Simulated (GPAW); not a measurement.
Consider AlAs (F-43m).

```
As Al
1.0
     0.00000    2.83040    2.83040
     2.83040    0.00000    2.83040
     2.83040    2.83040    0.00000
As Al
1 1
Direct
  0.75000 0.75000 0.75000
  0.00000 0.00000 0.00000
```

Absorber: atom 2, with 4 As at 2.45 Å (tetrahedral, site symmetry -43m). Method: GPAW, PBE, full core hole (charged cell), 8-atom cell with 5.7 Å between holes, 4×4×4 k points, dipole transitions, Gaussian full width 0.9 eV up to 4 eV, rising linearly to 3.5 eV at 25 eV.

**Question.** What does the Al K edge look like?

Main maxima up to 24 eV above the zero (height): 2.1 eV (1.53), 3.7 eV (2.68), 7.0 eV (1.12), 12.1 eV (1.23) and 17.5 eV (0.77). A K edge sees empty p states on the absorber. The total-energy difference plus the lowest empty eigenvalue puts the zero at 1571.37 eV. One term is added: -13.99 eV, since the hole is spin-paired here and a spin-polarised one costs that much less in the free atom (computed apart). The photon energy is then 1557.38 eV. The tabulated edge of the element is 1559 eV. The functional and the charged cell's background leave an error of a few eV in such absolute values.

The Al K spectrum (energy from the lowest empty level; intensity scaled to a mean of 1 over the first 20 eV):

```
E (eV)  intensity
  -2.0       0.00
  -1.5       0.00
  -1.0       0.00
  -0.5       0.00
   0.0       0.04
   0.5       0.29
   1.0       0.74
   1.5       1.11
   2.0       1.52
   2.5       1.49
   3.0       1.85
   3.5       2.54
   4.0       2.45
   4.5       1.50
   5.0       1.03
   5.5       0.90
   6.0       0.71
   6.5       0.86
   7.0       1.12
   7.5       0.93
   8.0       0.67
   8.5       0.67
   9.0       0.80
   9.5       0.88
  10.0       0.88
  10.5       0.94
  11.0       1.08
  11.5       1.20
  12.0       1.23
  12.5       1.23
  13.0       1.18
  13.5       1.05
  14.0       0.85
  14.5       0.68
  15.0       0.60
  15.5       0.61
  16.0       0.67
  16.5       0.72
  17.0       0.76
  17.5       0.77
  18.0       0.76
  18.5       0.74
  19.0       0.74
  19.5       0.74
  20.0       0.75
  20.5       0.75
  21.0       0.74
  21.5       0.72
  22.0       0.69
  22.5       0.66
  23.0       0.65
  23.5       0.65
  24.0       0.66
  24.5       0.68
  25.0       0.70
  25.5       0.71
  26.0       0.73
  26.5       0.73
  27.0       0.74
  27.5       0.74
  28.0       0.74
  28.5       0.75
  29.0       0.76
  29.5       0.79
  30.0       0.81
```

The holes are only 5.7 Å apart, so the shape is probably not converged with cell size; no larger cell was run here. The mesh is coarse (0.28 Å⁻¹ between points), so small maxima may be mesh ripples. The structure is a published determination, not relaxed.

Run times and hardware (GPAW, PBE, AlAs, cutoff 430 eV), all on 4 MPI ranks of Arm Neoverse V2, shared host:

| run | atoms | k-mesh | spectrum's k-mesh | empty bands | core hole | wall time |
| --- | --- | --- | --- | --- | --- | --- |
| SCF | 2 | 8×8×8 | – | – | – | 4 s |
| core-level spectrum | 8 | 3×3×3 | 4×4×4 | 111 | FCH | 24 s |

[Banner, clock and machine lines of the logs are left out without a mark of their own.]

[Logs are printed without paths, hosts, clocks, repeated set-up lines and the standing remarks that a program may print on its own settings, such as how far it seeks lower states.]

[Hosts, paths, dates, database ids (printed as entryN), source tags and the programs' standing remarks are cut or masked in the printed files.]

[Lists of maxima count a maximum above −3 eV only where it reaches 4 % of the highest in the window and stands out from its surroundings by 2 % of it (1.5 % where it reaches 55 %); shoulders and weaker maxima are passed over, and of the rest the first, up to two pre-edge ones and the few strongest are named.]
